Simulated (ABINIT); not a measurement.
# Converging GW for SnS2 (P6_3mc) in ABINIT

Aim: raise bands and screening cutoff together for SnS2 (P6_3mc) and follow gap and time.

Method: PBEsol and many-body steps on it, plane waves, in ABINIT 10.8.3.

### 1. Set-up

It takes space group P6_3mc (No. 186, hexagonal). Conventional cell: a = 3.676 Å, b = 3.676 Å, c = 12.339 Å, α = 90.00°, β = 90.00°, γ = 120.00°. Sn has 6 S at 2.58 Å nearest. Nearest to S lie 3 Sn at 2.58 Å. Nearest to S lie 3 Sn at 2.58 Å. Farther neighbours and most contacts between anions are not listed.

The cell and positions are those that the Materials Project relaxed with its own functionals (PBE, PBE+U or r2SCAN), kept fixed. This is not the form that SnS2 usually takes at ambient conditions.

### 2. Empty states on the mesh, 3×3×1 mesh, 679 bands

This step: ABINIT 10.8.3; DFT, PBEsol, plane waves, norm-conserving pseudopotentials.

The sums over transitions need many empty states on a uniform mesh; this step solves for them.

Input file run.abi:

```
acell 3*1.0 Angstrom
rprim 
  3.675846880480 -0.000000000020 0.000000000000
  -1.837923440222 3.183376778928 0.000000000000
  0.000000000000 0.000000000000 12.338948620000
ntypat 2
znucl 50 16
natom 6
typat 1 1 2 2 2 2
xred 
  0.333333333333 0.666666666667 0.625000000000
  0.666666666667 0.333333333333 0.125000000000
  0.666666666667 0.333333333333 0.743404120000
  0.333333333333 0.666666666667 0.243404120000
  0.000000000000 0.000000000000 0.006587810000
  0.000000000000 0.000000000000 0.506587810000
pp_dirpath "pseudos"
pseudos "Sn.upf, S.upf"
ecut 38
ngkpt 3 3 1
nshiftk 1
shiftk 0 0 0
kptopt 1
chksymbreak 0
iscf -2
irdden 1
istwfk *1
nband 679
nbdbuf 60
tolwfr 1e-09
nstep 60
prtvol 0
indata_prefix "in"
outdata_prefix "out"
tmpdata_prefix "tmp"
```

On the command line:

```bash
$ OMP_NUM_THREADS=1 mpirun -n 3 abinit run.abi > log
```

Numbers of over 12 decimals in the logs are rounded to 6 here.

Log:

```text
.Version 10.8.3 of ABINIT. v10.8.2 released Aug 2026.

 Symmetries : space group P6_3 m c (#186); Bravais hP (primitive hexag.)
[... echo of the input left out ...]
== DATASET  1 ==================================================================
-   mpi_nproc: 3, omp_nthreads: 1 (-1 if OMP is not activated)

--- !DatasetInfo
iteration_state: {dtset: 1, }
dimensions: {natom: 6, nkpt: 3, mband: 679, nsppol: 1, nspinor: 1, nspden: 1, mpw: 11033, }
cutoff_energies: {ecut:  38.0, pawecutdg:  -1.0, }
[...]
5.43509    5.45788    5.45885    5.45918    5.45920    5.46584    5.48171    5.48182
   5.49299    5.49473    5.49485    5.50397    5.50426    5.50730    5.50992    5.51491
   5.51518    5.52882    5.53027    5.54022    5.54860    5.55655    5.57059
 prteigrs : prtvol=0 or 1, do not print more k-points.

== END DATASET(S) ==============================================================
================================================================================

 -outvars: echo values of variables after computation  --------
            nband         679
             nkpt           3
          spgroup         186
 [... the other variables as echoed above ...]

 Calculation completed.
```

Run time: 14 min. Hardware: 3 MPI ranks of Arm Neoverse V1, shared host; peak memory 0.84 GiB.

Numbers from this step:

```yaml
gap: 1.901 eV
k_of_the_valence_top: 0, 0, 0
k_of_the_conduction_bottom: 0.3333, 0, 0
least_direct_gap: 1.958 eV
k_points_computed: 3
lowest_point_of_the_top_converged_band_above_the_valence_top: 136.6012 eV
```

On this mesh the gap is 1.901 eV.

The density comes from a self-consistent run that is not shown.

### 3. Screening, 3×3×1 mesh, 150 bands, screening to 68.6 eV

The RPA dielectric matrix is built and inverted for each q.

This step: RPA screening on PBEsol, plane waves, norm-conserving pseudopotentials.

run.abi: that of step 2 with these lines changed.

```diff
@@ -24,10 +24,11 @@
 chksymbreak 0
-iscf -2
-irdden 1
 istwfk *1
-nband 679
-nbdbuf 60
-tolwfr 1e-09
-nstep 60
-prtvol 0
+occopt 1
+irdwfk 1
+optdriver 3
+nband 150
+ecuteps 2.52
+inclvkb 2
+awtr 1
+symchi 1
 indata_prefix "in"
```

On the command line:

```bash
$ OMP_NUM_THREADS=1 mpirun -n 4 abinit run.abi > log
```

Log:

```text
.Version 10.8.3 of ABINIT. v10.8.2 released Aug 2026.

 Symmetries : space group P6_3 m c (#186); Bravais hP (primitive hexag.)
[... echo of the input left out ...]
== DATASET  1 ==================================================================
-   mpi_nproc: 4, omp_nthreads: 1 (-1 if OMP is not activated)

--- !DatasetInfo
iteration_state: {dtset: 1, }
dimensions: {natom: 6, nkpt: 3, mband: 150, nsppol: 1, nspinor: 1, nspden: 1, mpw: 11033, }
cutoff_energies: {ecut:  38.0, pawecutdg:  -1.0, }
electrons: {nelect:   6.80000000E+01, charge:   0.00000000E+00, occopt:   1.00000000E+00, tsmear:   1.00000000E-02, }

 SCREENING: Calculation of the susceptibility and dielectric matrices

 Based on a program developped by R.W. Godby, V. Olevano, G. Onida, and L. Reining.
 Incorporated in ABINIT by V. Olevano, G.-M. Rignanese, and M. Torrent.
.Using double precision arithmetic ; gwpc =  8

[... cell and pseudopotentials left out ...]
--------------------------------------------------------------------------------

 ==== K-mesh for the wavefunctions ====
 Number of points in the irreducible wedge :     3
[... list of points left out ...]
 Together with 12 symmetry operations and time-reversal symmetry
 yields     9 points in the full Brillouin Zone.

 ==== Q-mesh for the screening function ====
 Number of points in the irreducible wedge :     3
[... list of points left out ...]
 Together with 12 symmetry operations and time-reversal symmetry
 yields     9 points in the full Brillouin Zone.

 setmesh: FFT mesh size selected  =    24x   24x   90
          total number of points  =        51840

 vcoul_init : cutoff-mode = AUXILIARY_FUNCTION
 q-points for optical limit:   1
     1)      0.000010    0.000020    0.000030

- screening: taking advantage of time-reversal symmetry
- Maximum band index for partially occupied states nbvw = 34
- Remaining bands to be divided among processors   nbcw = 116
- Number of bands treated by each node ~29

 Number of electrons calculated from density =   68.0000; Expected =   68.0000
 average of density, n =  0.069789
 r_s =    1.5067
 omega_plasma =   25.4830 [eV]

 calculating chi0 at frequencies [eV] :
  1    0.000000E+00    0.000000E+00
  2    0.000000E+00    2.548296E+01

--------------------------------------------------------------------------------
  q-point number  1        q = ( 0.000000, 0.000000, 0.000000) [r.l.u.]
--------------------------------------------------------------------------------
[... chi0 elements left out ...]
 For q-point:  0.000010 0.000020 0.000030
  dielectric constant =  12.4230
  dielectric constant without local fields =  13.9227

  Average fulfillment of the sum rule on Im[epsilon] for q-point    1 :     54.67  [%]
[... wings left out ...]
  q-point number  2        q = ( 0.333333, 0.000000, 0.000000) [r.l.u.]
--------------------------------------------------------------------------------
[... chi0 elements left out ...]
  Average fulfillment of the sum rule on Im[epsilon] for q-point    2 :     53.09  [%]

 [... 1 further q-points ...]
```

Run time: 48 s. Hardware: 4 MPI ranks; peak memory 1.3 GiB; 3.2 min of CPU time.

This step gave:

- ε∞ with local fields, on this mesh, along the program's q direction: 12.42
- the same without local fields: 13.92
- plasma frequency: 25.48 eV
- plane waves in the screening matrix: 203

Local fields lower ε∞ by 11 %. On a Γ-centred mesh this coarse the value itself is usually too large, while a short band sum pulls it down.

### 4. 150 bands, 68.6 eV

The self-energy is evaluated for the states that the input lists, and the levels follow from it, in one-shot runs by the linearised quasiparticle equation.

This step: G0W0 on PBEsol, plane waves, norm-conserving pseudopotentials.

run.abi: that of step 3 with these lines changed.

```diff
@@ -27,8 +27,17 @@
 irdwfk 1
-optdriver 3
+optdriver 4
 nband 150
+gwcalctyp 0
+ecutsigx 38
+symsigma 1
+nkptgw 2
+kptgw 
+  0.0000000000 0.0000000000 0.0000000000
+  0.3333333333 0.0000000000 0.0000000000
+bdgw 
+  32 36
+  33 36
 ecuteps 2.52
-inclvkb 2
-awtr 1
-symchi 1
+irdscr 1
+ppmodel 1
 indata_prefix "in"
```

Log:

```text
.Version 10.8.3 of ABINIT. v10.8.2 released Aug 2026.

 Symmetries : space group P6_3 m c (#186); Bravais hP (primitive hexag.)
[... echo of the input left out ...]
== DATASET  1 ==================================================================
-   mpi_nproc: 4, omp_nthreads: 1 (-1 if OMP is not activated)

--- !DatasetInfo
iteration_state: {dtset: 1, }
dimensions: {natom: 6, nkpt: 3, mband: 150, nsppol: 1, nspinor: 1, nspden: 1, mpw: 11033, }
cutoff_energies: {ecut:  38.0, pawecutdg:  -1.0, }
electrons: {nelect:   6.80000000E+01, charge:   0.00000000E+00, occopt:   1.00000000E+00, tsmear:   1.00000000E-02, }

 SIGMA: Calculation of the GW corrections

 Based on a program developped by R.W. Godby, V. Olevano, G. Onida, and L. Reining.
 Incorporated in ABINIT by V. Olevano, G.-M. Rignanese, and M. Torrent.
.Using double precision arithmetic ; gwpc =  8

[... cell and pseudopotentials left out ...]
--------------------------------------------------------------------------------

 ==== K-mesh for the wavefunctions ====
 Number of points in the irreducible wedge :     3
[... list of points left out ...]
 Together with 12 symmetry operations and time-reversal symmetry
 yields     9 points in the full Brillouin Zone.

 ==== Q-mesh for screening function ====
 Number of points in the irreducible wedge :     3
[... list of points left out ...]
 Together with 12 symmetry operations and time-reversal symmetry
 yields     9 points in the full Brillouin Zone.

 vcoul_init : cutoff-mode = AUXILIARY_FUNCTION
 q-points for optical limit:   1
     1)      0.000010    0.000020    0.000030
 setmesh: FFT mesh size selected  =    45x   45x  144
          total number of points  =       291600

 Number of electrons calculated from density =   68.0000; Expected =   68.0000
 average of density, n =  0.069789
 r_s =    1.5067
 omega_plasma =   25.4830 [eV]

 === KS Band Gaps ===
  >>>> For spin  1
   Minimum direct gap =   1.9581 [eV], located at k-point      :   0.0000  0.0000  0.0000
   Fundamental gap    =   1.9007 [eV], Top of valence bands at :   0.0000  0.0000  0.0000
                                       Bottom of conduction at :   0.3333  0.0000  0.0000
 SIGMA fundamental parameters:
 PLASMON POLE MODEL  1
 number of plane-waves for SigmaX                11033
 number of plane-waves for SigmaC and W            203
 number of plane-waves for wavefunctions         11033
 number of bands                                   150
 number of independent spin polarizations            1
 number of spinorial components                      1
 number of k-points in IBZ                           3
 number of q-points in IBZ                           3
 number of symmetry operations                      12
 number of k-points in BZ                            9
 number of q-points in BZ                            9
 number of frequencies for dSigma/dE                 9
 frequency step for dSigma/dE [eV]                0.25
 number of omega for Sigma on real axis              0
 max omega for Sigma on real axis  [eV]           0.00
 zcut for avoiding poles [eV]                     0.10

 EPSILON^-1 parameters (SCR file):
 dimension of the eps^-1 matrix on file            203
 dimension of the eps^-1 matrix used               203
 number of plane-waves for wavefunctions         11033
 number of bands                                   150
 number of q-points in IBZ                           3
 number of frequencies                               2
 number of real frequencies                          1
 number of imag frequencies                          1

 matrix elements of self-energy operator (all in [eV])

 Perturbative Calculation

--- !SelfEnergy_ee
iteration_state: {dtset: 1, }
kpoint     : [   0.000,    0.000,    0.000, ]
spin       : 1
KS_gap     :    1.958
QP_gap     :    3.035
Delta_QP_KS:    1.077
data: !SigmaeeData |
     Band     E0 <VxcDFT>   SigX SigC(E0)      Z dSigC/dE  Sig(E)    E-E0       E
       32   3.733 -13.600 -16.567   2.571   0.770  -0.299 -13.905  -0.305   3.428
       33   3.733 -13.600 -16.567   2.571   0.770  -0.299 -13.905  -0.305   3.428
       34   3.833 -13.191 -16.329   2.669   0.769  -0.301 -13.552  -0.360   3.472
       35   5.791 -12.841  -8.712  -3.230   0.797  -0.255 -12.124   0.716   6.507
       36   6.769 -13.733  -9.378  -3.315   0.790  -0.266 -12.911   0.821   7.590

--- !SelfEnergy_ee
iteration_state: {dtset: 1, }
kpoint     : [   0.333,    0.000,    0.000, ]
spin       : 1
KS_gap     :    1.982
QP_gap     :    3.008
Delta_QP_KS:    1.027
data: !SigmaeeData |
     Band     E0 <VxcDFT>   SigX SigC(E0)      Z dSigC/dE  Sig(E)    E-E0       E
       33   3.705 -13.124 -16.233   2.620   0.770  -0.299 -13.500  -0.376   3.329
       34   3.752 -13.474 -16.427   2.549   0.770  -0.299 -13.785  -0.311   3.441
       35   5.733 -12.635  -8.694  -3.039   0.794  -0.260 -11.919   0.716   6.449
       36   5.996 -12.763  -8.698  -3.128   0.793  -0.261 -12.020   0.744   6.739

== END DATASET(S) ==============================================================
================================================================================

 -outvars: echo values of variables after computation  --------
           etotal      0.0000000000E+00
            nband         150
             nkpt           3
          spgroup         186
 [... the other variables as echoed above ...]

 Calculation completed.
```

Elapsed: 11 s, on 4 MPI ranks; peak memory 1.3 GiB; 44 s of CPU time.

This step gave:

| Property | Result |
| --- | --- |
| G0W0 gap on the points computed | 2.977 eV |
| starting gap on the mesh | 1.901 eV |
| k of the valence top | 0, 0, 0 |
| k of the conduction bottom | 0.3333, 0, 0 |
| Z at the valence top | 0.769 |
| Z at the conduction bottom | 0.794 |
| least direct G0W0 gap on the computed points | 3.008 eV |

The gap on the mesh goes from 1.90 eV to 2.98 eV, a correction of +1.08 eV.

### 5. Screening, 3×3×1 mesh, 210 bands, screening to 90.6 eV

This step: RPA screening on PBEsol, plane waves, norm-conserving pseudopotentials.

run.abi: that of step 4 with these lines changed.

```diff
@@ -27,17 +27,8 @@
 irdwfk 1
-optdriver 4
-nband 150
-gwcalctyp 0
-ecutsigx 38
-symsigma 1
-nkptgw 2
-kptgw 
-  0.0000000000 0.0000000000 0.0000000000
-  0.3333333333 0.0000000000 0.0000000000
-bdgw 
-  32 36
-  33 36
-ecuteps 2.52
-irdscr 1
-ppmodel 1
+optdriver 3
+nband 210
+ecuteps 3.33
+inclvkb 2
+awtr 1
+symchi 1
 indata_prefix "in"
```

Log:

```text
.Version 10.8.3 of ABINIT. v10.8.2 released Aug 2026.

 Symmetries : space group P6_3 m c (#186); Bravais hP (primitive hexag.)
[... echo of the input left out ...]
== DATASET  1 ==================================================================
-   mpi_nproc: 4, omp_nthreads: 1 (-1 if OMP is not activated)

--- !DatasetInfo
iteration_state: {dtset: 1, }
dimensions: {natom: 6, nkpt: 3, mband: 210, nsppol: 1, nspinor: 1, nspden: 1, mpw: 11033, }
cutoff_energies: {ecut:  38.0, pawecutdg:  -1.0, }
electrons: {nelect:   6.80000000E+01, charge:   0.00000000E+00, occopt:   1.00000000E+00, tsmear:   1.00000000E-02, }

 SCREENING: Calculation of the susceptibility and dielectric matrices

 Based on a program developped by R.W. Godby, V. Olevano, G. Onida, and L. Reining.
 Incorporated in ABINIT by V. Olevano, G.-M. Rignanese, and M. Torrent.
.Using double precision arithmetic ; gwpc =  8

[... cell and pseudopotentials left out ...]
--------------------------------------------------------------------------------

 ==== K-mesh for the wavefunctions ====
 Number of points in the irreducible wedge :     3
[... list of points left out ...]
 Together with 12 symmetry operations and time-reversal symmetry
 yields     9 points in the full Brillouin Zone.

 ==== Q-mesh for the screening function ====
 Number of points in the irreducible wedge :     3
[... list of points left out ...]
 Together with 12 symmetry operations and time-reversal symmetry
 yields     9 points in the full Brillouin Zone.

 setmesh: FFT mesh size selected  =    24x   24x   90
          total number of points  =        51840

 vcoul_init : cutoff-mode = AUXILIARY_FUNCTION
 q-points for optical limit:   1
     1)      0.000010    0.000020    0.000030

- screening: taking advantage of time-reversal symmetry
- Maximum band index for partially occupied states nbvw = 34
- Remaining bands to be divided among processors   nbcw = 176
- Number of bands treated by each node ~44

 Number of electrons calculated from density =   68.0000; Expected =   68.0000
 average of density, n =  0.069789
 r_s =    1.5067
 omega_plasma =   25.4830 [eV]

 calculating chi0 at frequencies [eV] :
  1    0.000000E+00    0.000000E+00
  2    0.000000E+00    2.548296E+01

--------------------------------------------------------------------------------
  q-point number  1        q = ( 0.000000, 0.000000, 0.000000) [r.l.u.]
--------------------------------------------------------------------------------
[... chi0 elements left out ...]
 For q-point:  0.000010 0.000020 0.000030
  dielectric constant =  12.3686
  dielectric constant without local fields =  13.9344

  Average fulfillment of the sum rule on Im[epsilon] for q-point    1 :     64.27  [%]
[... wings left out ...]
  q-point number  2        q = ( 0.333333, 0.000000, 0.000000) [r.l.u.]
--------------------------------------------------------------------------------
[... chi0 elements left out ...]
  Average fulfillment of the sum rule on Im[epsilon] for q-point    2 :     62.72  [%]

 [... 1 further q-points ...]
```

It took 72 s on 4 MPI ranks; peak memory 1.5 GiB.

This step gave:

| Property | Result |
| --- | --- |
| ε∞ with local fields, on this mesh, along the program's q direction | 12.37 |
| the same without local fields | 13.93 |
| plasma frequency | 25.48 eV |
| plane waves in the screening matrix | 265 |

(Continued in part 2 of 2.)

[Paths, hosts, dates, memory and timing lines, banners, echoed tables and standing remarks are left out of the program output.]

[Logs are printed without paths, hosts, clocks, repeated set-up lines and the standing remarks that a program may print on its own settings, such as how far it seeks lower states.]

[Runs of the session that timed out or met a known fault of the program may be left out.]

[Hosts, paths, dates, database ids (printed as entryN), source tags and the programs' standing remarks are cut or masked in the printed files.]

[G0W0 gaps are taken among the corrected bands and points alone; a level outside them can change the order at an edge.]

[Where the unnamed code stands beside ABINIT at settings called matched, ABINIT's density can come from a denser mesh and the files from another edition; pairs whose starting gaps differed by over 0.03 eV were left out, so agreement reads better than it is.]
